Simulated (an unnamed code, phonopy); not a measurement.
Entries from a set of simulations; values are calculated unless marked as measured.

Grüneisen parameters and expansion of Mo (Im-3m). The structure is cubic, space group Im-3m (No. 229). The conventional cell has a = 3.112 Å, b = 3.112 Å, c = 3.112 Å, α = 90.00°, β = 90.00°, γ = 90.00°. Nearest to Mo lie 8 Mo at 2.70 Å. The calculation used DFT LDA, scalar-relativistic, plane waves, PAW; PAW set soft_1 in the unnamed code and phonopy 4.10.0, with cutoff 420 eV, 20×20×20 k-mesh, Methfessel-Paxton occupations, smearing width 0.2 eV, search for lower states off, 4×4×4 q-mesh, PAW set soft 1 in one of its runs. The volume expansion coefficient at 300 K is 14.59 1e-6/K. The isothermal bulk modulus at 300 K is 284.1 GPa and the C_P at 300 K is 23.34 J/mol-atom/K. The Grüneisen parameter at 300 K is 1.633 and the mean mode Grüneisen parameter at 300 K is 1.61. It took 15 runs, 7.5 min in all on 8 threads of Arm Neoverse V1, shared host (the runs of this entry). Near room temperature Mo expands by 14.6 × 10⁻⁶/K in volume by LDA, with C_P = 23.3 J/(mol K) per mole of atoms and B_T = 284 GPa. The q-mesh is coarse, and the expansion can converge slowly with it. The fit leaves out the electrons' free energy, which adds to C_P and to the expansion of a metal at high temperature.

```xyz
1
Lattice="-1.5560 1.5560 1.5560 1.5560 -1.5560 1.5560 1.5560 1.5560 -1.5560" Properties=species:S:1:pos:R:3 pbc="T T T"
Mo    0.0000    0.0000    0.0000
```

[Logs are printed without paths, hosts, clocks, repeated set-up lines and the standing remarks that a program may print on its own settings, such as how far it seeks lower states.]

[Hosts, paths, dates, database ids (printed as entryN), source tags and the programs' standing remarks are cut or masked in the printed files.]

[A step with changed settings may run another functional than the one named; its input shows which.]

[Pressures of single members of a volume series are the stress at the run's cutoff; with an incomplete basis they can lie off −dE/dV of the same runs, and they are not shown converged.]
